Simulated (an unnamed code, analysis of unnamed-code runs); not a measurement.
# V_H in monolayer AlHO2: energy, spin and levels, part 3 of 3

Question: what does V_H cost in monolayer AlHO2, which spin state does it take, and where do its states lie against the vacuum level? Model: a cell of 96 host atoms with 1 H taken out, with vacuum above and below.

unnamed code; plane-wave PAW DFT, PBEsol; supercells relaxed in a periodic cell with vacuum, the primitive cell and the final single points with the Coulomb interaction cut along the normal.

So far. Step 4 (Band edges against the vacuum level): The band edges were searched for over the zone, on the density of this mesh. The valence top lies 5.71 eV and the conduction bottom 1.36 eV below the vacuum level: a gap of 4.35 eV. Step 5 (Relaxing the neutral defect): With the common shift of the atoms taken out, the largest displacement is 0.17 Å, and the sheet with its defect is 0.07 Å thicker than the perfect one.

### 6. Energies and states on the vacuum scale

Level of this step: plane-wave PAW DFT, PBEsol, Coulomb cut-off along the normal; single point of a defect in a monolayer on the structure relaxed with PBEsol (unnamed code).

Single points with the cut-off give energies without the images along the normal, and levels against the vacuum; the images in the plane remain.

The cell differs from the one that the last finished run ended in (c 19.000 → 37.000 Å).

Contents of q0_M1.point.pbesol/input.yaml:

```yaml
crystal:
  lattice:
    - [11.52474443, 0.0, 0.0]
    - [0.0, 10.97845583, 0.0]
    - [0.0, 0.0, 37.0]
  atoms:
    - { symbol: Al, position: [7.374e-05, 0.01038847, 0.47726515] }
    - { symbol: Al, position: [0.12519204, 0.17691178, 0.52301848] }
[... 8 atom lines left out ...]
    - { symbol: H, position: [0.25353679, 0.44427845, 0.57255039] }
[... 22 atom lines left out ...]
    - { symbol: Al, position: [0.37507754, 0.51027823, 0.52269151] }
[... 2 atom lines left out ...]
    - { symbol: O, position: [0.50008433, 0.52464051, 0.55428329] }
    - { symbol: O, position: [0.37626681, 0.34363037, 0.51378943] }
[... 18 atom lines left out ...]
    - { symbol: Al, position: [0.62507888, 0.51025613, 0.52269742] }
[... 4 atom lines left out ...]
    - { symbol: O, position: [0.62389022, 0.34363075, 0.51378886] }
[... 32 atom lines left out ...]
    - { symbol: O, position: [0.87551832, 0.67616882, 0.44366224] }
  periodic: [true, true, false]
basis:
  ecutwfc: 420
  xc_grid: 2
hamiltonian:
  xc: pbesol
kpoints:
  mp_grid: { grid: [1, 1, 1] }
magnetization:
  spin_polarized: true
  initial_magnetization: 1
  spin_locking: { lock_magnetization: hard }
scf:
  occupations: { method: fixed }
  max_iter: 80
output:
  forces: true
  eigenvalues: true
  eigenstates: { localisation: true }
  populations: true
  band_densities: [{ bands: [v1, v1] }, { bands: [c1, c1] }]
  dos: { e_range: [-4, 4], de: 0.05, method: smearing }
  write_density: true
  write_potential: true
  volumetric_format: npy
checkpoint:
  write: "../q0_M1.point.pbesol.run"
  compress: false
  write_wavefunctions: false
  write_every: 100000
```

The run is started by

```bash
dft run input.yaml --threads 4 --pin off --max-ram 15073MiB --backend cpu --events-out ev --progress --plain --runs-dir out
```

Numbers of over 12 decimals in the logs are rounded to 6 here.

The log of the run:

```text
[...]
Crystal: 95 atoms, lattice volume = 4681.384 Å³
Basis set: ecut = 420 eV, 91561 PW (Γ), exchange–correlation on 160×150×500 points (8 copies of the dense FFT grid, shifted against one another)
Bands: 287, of which v1, the nominal top of the filled ones, is band 192 counted from 1 (191 counted from 0)
Symmetry: 1 space group operations
[...]
k-points: 1
[...]
Starting moments: Σ|m| = 1 μB on 95 of 95 sites
[...]
SCF iter   1: F=—  HF=-40034.056972 eV  |F-HF|=—  |Δ(HF+E_count)|=         —  Δρ=3.40e-2 (↑3.34e-2 ↓3.40e-2)  dr2=2.13e2  dr2_m=1.13e0  M=1.000 μB ∫|m|=1.038 μB  β_m=0.30  ethr=3.10e-3  ⟨swp⟩=7.0  Hψ=2761  notcnv=0  defer=178
[...]
SCF iter  18: F=-39964.840097 eV  HF=-39964.840097 eV  |F-HF|=1.28e-9  |Δ(HF+E_count)|=   5.46e-9  Δρ=3.11e-7 (↑1.49e-7 ↓3.11e-7)  dr2=1.55e-9  dr2_m=1.78e-9  M=1.000 μB ∫|m|=1.088 μB  ethr=1.48e-11  ⟨swp⟩=11.5  Hψ=3895  notcnv=0
SCF 1 converged in 18 iterations: F = -39964.840097 eV  dr2 = 1.55e-9
[...]
SCF converged after 18 iterations
[...]
Magnetization: 1.0000 μB (192.0000 up, 191.0000 down)
Absolute magnetization: 1.0895 μB (∫|ρ↑−ρ↓|, with the PAW one-centre terms)
[...]
Per-site moments (μB) at R_I (Å): [(-6.455336516029764e-6, 0.765474), (7.37787910101575e-6, 0.766623), (-4.3464373938322895e-6, 0.400729), [... 92 left out ...]
Free energy (F): -39964.840097 eV
[...]
Internal energy: -39964.840097 eV  (E = F + TS)
E sigma→0 (E₀):  -39964.840097 eV
Fermi energy:    -5.785733 (↑ -5.800565, ↓ -5.785733) eV
[...]
--- Forces (eV/Å), atoms counted from 1 ---
  atom   1  Al    -0.00013735     0.00142943     0.01109414
  atom   2  Al     0.00154843     0.00107178     0.01131952
  [... 8 atoms left out ...]
  atom  11  H     -0.00692689     0.00337341     0.00108239
  [... 2 atoms left out ...]
  atom  14  O      0.00254374    -0.00135970    -0.00529323
  [... 15 atoms left out ...]
  atom  30  O      0.00037842    -0.00049779    -0.00927192
  [... 3 atoms left out ...]
  atom  34  Al    -0.00060829    -0.00335397     0.00537394
  [... 2 atoms left out ...]
  atom  37  O     -0.00104345     0.00331338    -0.00058333
  atom  38  O      0.00035064     0.00287243    -0.00443851
  [... 18 atoms left out ...]
  atom  57  Al     0.00232609    -0.00095507     0.00427298
  atom  58  H      0.00690872     0.00332196     0.00042417
  [... 2 atoms left out ...]
  atom  61  O     -0.00337285    -0.00118760    -0.00547751
  atom  62  O     -0.00070109     0.00155860    -0.00482812
  [... 33 atoms left out ...]
  max |Σ_I F_I| component: 7.59e-5 eV/Å
--- Band table (eV) ---
[...]
° read free of the cell's end (the report's vacuum.weakly_bound_levels)
  °? not known for the slab's own: over its row's bound_up_to_ev there, or no deeper under its free states than its continued_xc_part_ev in size
--- Löwdin populations: 95 sites ---
  site symbol       q [e]    m [muB]
     0     Al      1.7207    -0.0001
     1     Al      1.7182    -0.0000
  [... 8 atoms left out ...]
    10      H      0.5863     0.0000
  [... 2 atoms left out ...]
    13      O      6.7299     0.0000
  [... 15 atoms left out ...]
    29      O      6.7242     0.0003
  [... 3 atoms left out ...]
    33     Al      1.7219    -0.0156
  [... 2 atoms left out ...]
    36      O      6.5148     0.7736
    37      O      6.7984     0.0264
  [... 18 atoms left out ...]
    56     Al      1.7219    -0.0156
    57      H      0.5863     0.0000
  [... 2 atoms left out ...]
    60      O      6.7299     0.0000
    61      O      6.7984     0.0263
  [... 33 atoms left out ...]
  spilling = 0.009078 (of n_electrons = 383.000000)
--- Band densities, each state counted as filled ---
  window                                       electrons  max residual (eV)  cut levels
  bands: [v1, v1]                    1.000000 + 1.000000             3.5e-4           0
  bands: [c1, c1]                    1.000000 + 1.000000             4.3e-4           0
```

Run time: 3.3 min. Hardware: 4 threads of Arm Neoverse V1, shared host; peak memory 6.9 GiB.

With the cut-off the largest force on the relaxed structure is 0.015 eV/Å, so the structure stays at rest.

States next to the filling edge at the first k-point, on the run's own zero (eigenstates.tsv). The participation number counts the atoms that a state is spread over, of 95; bands count from 0.

```tsv
spin	band	energy (eV)	occupation	participation	largest share on	share
down	185	-6.548	1.00	26.7	O29	0.08
down	186	-6.530	1.00	26.9	O36	0.08
down	187	-6.530	1.00	18.3	O30	0.17
down	188	-6.503	1.00	29.9	O70	0.06
down	189	-6.236	1.00	3.3	O37	0.46
down	190	-5.786	1.00	28.1	O36	0.04
down	191	-5.584	0.00	2.0	O37	0.69
down	192	-1.383	0.00	41.5	H20	0.04
down	193	-0.908	0.00	33.0	H90	0.06
down	194	-0.160	0.00	29.6	H43	0.05
down	195	-0.148	0.00	23.4	H67	0.09
up	186	-6.558	1.00	19.5	O92	0.12
up	187	-6.549	1.00	40.3	O6	0.06
up	188	-6.536	1.00	16.3	O30	0.19
up	189	-6.535	1.00	17.5	O36	0.14
up	190	-6.428	1.00	8.6	O36	0.25
up	191	-5.801	1.00	28.0	O36	0.04
up	192	-1.386	0.00	41.7	H20	0.04
up	193	-0.911	0.00	33.2	H90	0.06
up	194	-0.161	0.00	29.7	H43	0.05
up	195	-0.150	0.00	23.7	H67	0.09
up	196	-0.073	0.00	18.0	H35	0.12
```

Under PBEsol at the zone centre alone, the highest filled state is spin down, spread over 28 of 95 atoms, and the lowest empty one, 0.20 eV above it, is spin down, spread over 2 of 95 atoms.

Valence electrons by atom (Löwdin), nearest atoms first, with the excess over far atoms of the same element, which can also hold differences between inequivalent host sites (the log counts sites from 0):

```tsv
atom	distance from the centre (Å)	electrons	excess
O37	1.14	6.515	-0.247
Al34	2.43	1.722	0.002
Al57	2.43	1.722	0.002
O38	2.75	6.798	0.036
O62	2.75	6.798	0.036
H11	2.84	0.586	-0.006
H58	2.84	0.586	-0.006
O30	2.96	6.724	-0.038
```

The largest moments in the atoms' spheres: O37 0.61, O70 0.06, O46 0.06, O38 0.02, O62 0.02, O36 0.01 μB.

Spin density in the cb plane at fractional x = 0.500, through the centre, with atoms of H and O and Al within 0.45 Å of it.

Ten even steps from '0' (0.0 e/Å³) to '9' (1.3 e/Å³), each cell a mean:
```
00000000000000000000000000000000000000000000
00000000000000000000000000000000000000000000
00000000000000000000000000000000000000000000
00000000000000000000000000000000000000000000
00000000000000000000000000000000000000000000
00000000000000000000000000000000000000000000
00000000000000000000000000000000000000000000
00000000000000000000000000000000000000000000
00000000000000000000000000000000000000000000
00000000000000000001210000000000000000000000
00000000000000000003940000000000000000000000
00000000000000000000581000000000000000000000
00000000000000000000341000000000000000000000
00000000000000000000000000000000000000000000
00000000000000000000000000000000000000000000
00000000000000000000000000000000000000000000
00000000000000000000000000000000000000000000
00000000000000000000000000000000000000000000
00000000000000000000000000000000000000000000
00000000000000000000000000000000000000000000
00000000000000000000000000000000000000000000
00000000000000000000000000000000000000000000
00000000000000000000000000000000000000000000
00000000000000000000000000000000000000000000
```
Columns run along c (16.0 Å, from fractional 0.35 to 0.79 of the cell), rows up along b (11.0 Å). Atoms in or near the plane, at fractional coordinates: H at (0.57, 0.10), O at (0.49, 0.18), O at (0.56, 0.17), O at (0.49, 0.51), O at (0.55, 0.52), H at (0.57, 0.77), O at (0.49, 0.84), O at (0.56, 0.84), Al at (0.48, 0.01), Al at (0.48, 0.34), Al at (0.48, 0.68).

Electrostatic potential energy in the cb plane at fractional x = 0.500, through the centre, with atoms of H and O and Al within 0.45 Å of it. With pseudopotentials it is smooth inside the atoms' cores, unlike the true potential.

Ten even steps from '0' (-38 eV) to '9' (1 eV), each cell a mean:
```
99999999987455468999999999999999999999999999
99999999998765688999999999999999999999999999
99999999999951158886226999999999999999999999
99999999999920028883001899999999999999999999
99999999999951158886101689999999999999999999
99999999998765689999840389999999999999999999
99999999997455468999987789999999999999999999
99999999986477558999999999999999999999999999
99999999987455468999999999999999999999999999
99999999998765689998779999999999999999999999
99999999999951268883005999999999999999999999
99999999999820038882003999999999999999999999
99999999999941168887348999999999999999999999
99999999998765689999999999999999999999999999
99999999997455468999999999999999999999999999
99999999986477558999999999999999999999999999
99999999987455468999999999999999999999999999
99999999998765688999999999999999999999999999
99999999999961158887327999999999999999999999
99999999999930028883002899999999999999999999
99999999999951158885001799999999999999999999
99999999998765689999730489999999999999999999
99999999997455468999985789999999999999999999
99999999986477558999999999999999999999999999
```
Columns run along c (16.0 Å, from fractional 0.35 to 0.79 of the cell; values clipped at the 3rd and 97th percentile), rows up along b (11.0 Å). Atoms in or near the plane, at fractional coordinates: H at (0.57, 0.10), O at (0.49, 0.18), O at (0.56, 0.17), O at (0.49, 0.51), O at (0.55, 0.52), H at (0.57, 0.77), O at (0.49, 0.84), O at (0.56, 0.84), Al at (0.48, 0.01), Al at (0.48, 0.34), Al at (0.48, 0.68).

Valence density in the cb plane at fractional x = 0.500, through the centre, with atoms of H and O and Al within 0.45 Å of it. It is the smooth field of the valence electrons, not physical close to the nuclei.

Ten steps, logarithmic in the rise over the least value, from '0' (0.0 e/Å³) to '9' (6.7 e/Å³), each cell a mean:
```
00000000112222222111111000000000000000000000
00000000011245532123443100000000000000000000
00000000001368864236886310000000000000000000
00000000001479984347998420000000000000000000
00000000001368864246887520000000000000000000
00000000011245542223466420000000000000000000
00000000112222222111123200000000000000000000
00000000122111122111000000000000000000000000
00000000112222222111111000000000000000000000
00000000011245432224553200000000000000000000
00000000001468863347896310000000000000000000
00000000002489974358997410000000000000000000
00000000001478863235764200000000000000000000
00000000011345532122321000000000000000000000
00000000112222222111000000000000000000000000
00000000122111122110000000000000000000000000
00000000112212222111110000000000000000000000
00000000011245532112332100000000000000000000
00000000001368864235786310000000000000000000
00000000001479985347998420000000000000000000
00000000001368864346897520000000000000000000
00000000011245542223566420000000000000000000
00000000112222222111233210000000000000000000
00000000122111122110011000000000000000000000
```
Columns run along c (16.0 Å, from fractional 0.35 to 0.79 of the cell), rows up along b (11.0 Å). Atoms in or near the plane, at fractional coordinates: H at (0.57, 0.10), O at (0.49, 0.18), O at (0.56, 0.17), O at (0.49, 0.51), O at (0.55, 0.52), H at (0.57, 0.77), O at (0.49, 0.84), O at (0.56, 0.84), Al at (0.48, 0.01), Al at (0.48, 0.34), Al at (0.48, 0.68).

Formation energy from total energies, with H (H2 molecule) as references:

```tsv
total moment (μB)	formation energy (eV)
1	3.14
```

Levels in the gap that spread over about a quarter of the atoms at most (wider ones, and those within about 0.1 eV of an edge, are left out):

```tsv
spin	occupation	above the perfect sheet's valence top (eV)	atoms it spreads over
down	0.00	0.13	2.0
```

### 7. Outcome

```yaml
valence_top_of_the_perfect_sheet_below_vacuum: 5.71 eV
gap_of_the_perfect_sheet_pbesol: 4.35 eV
largest_displacement_common_shift_taken_out: 0.17 Å
atoms_nearest_to_the_centre: O 1.14, Al 2.43, Al 2.43, O 2.75, O 2.75, H 2.84, H 2.84 Å
formation_energy_elements_as_references_pbesol: 3.14 eV
moment_of_the_lowest_state_among_those_obtained: 1 μB
levels_over_0p1_ev_inside_the_gap_on_about_a_quarter_of_the_atoms_or_fewer: 1
```

**Reading.** Under PBEsol the neutral defect costs 3.14 eV against the perfect sheet and the elements' reference phases, with the moment held at 1 μB, the only one obtained. 1 localised Kohn–Sham level lies inside the gap, counting those on about a quarter of the atoms or fewer and clear of the band edges; the lowest empty one is 4.23 eV below the conduction bottom. What this leaves open: the images lie 11.0 Å apart in the plane; semilocal functionals make the gap too small and spread bound carriers; Kohn–Sham levels are not transition levels, and excitons, strong in sheets, are left out; a free-standing sheet, no substrate.

[Logs are printed without paths, hosts, clocks, repeated set-up lines and the standing remarks that a program may print on its own settings, such as how far it seeks lower states.]

[Hosts, paths, dates, database ids (printed as entryN), source tags and the programs' standing remarks are cut or masked in the printed files.]

[Maps of the electrostatic potential energy from the unnamed code leave out the sawtooth potential of an applied field or a dipole correction, so their vacuum need not be flat.]
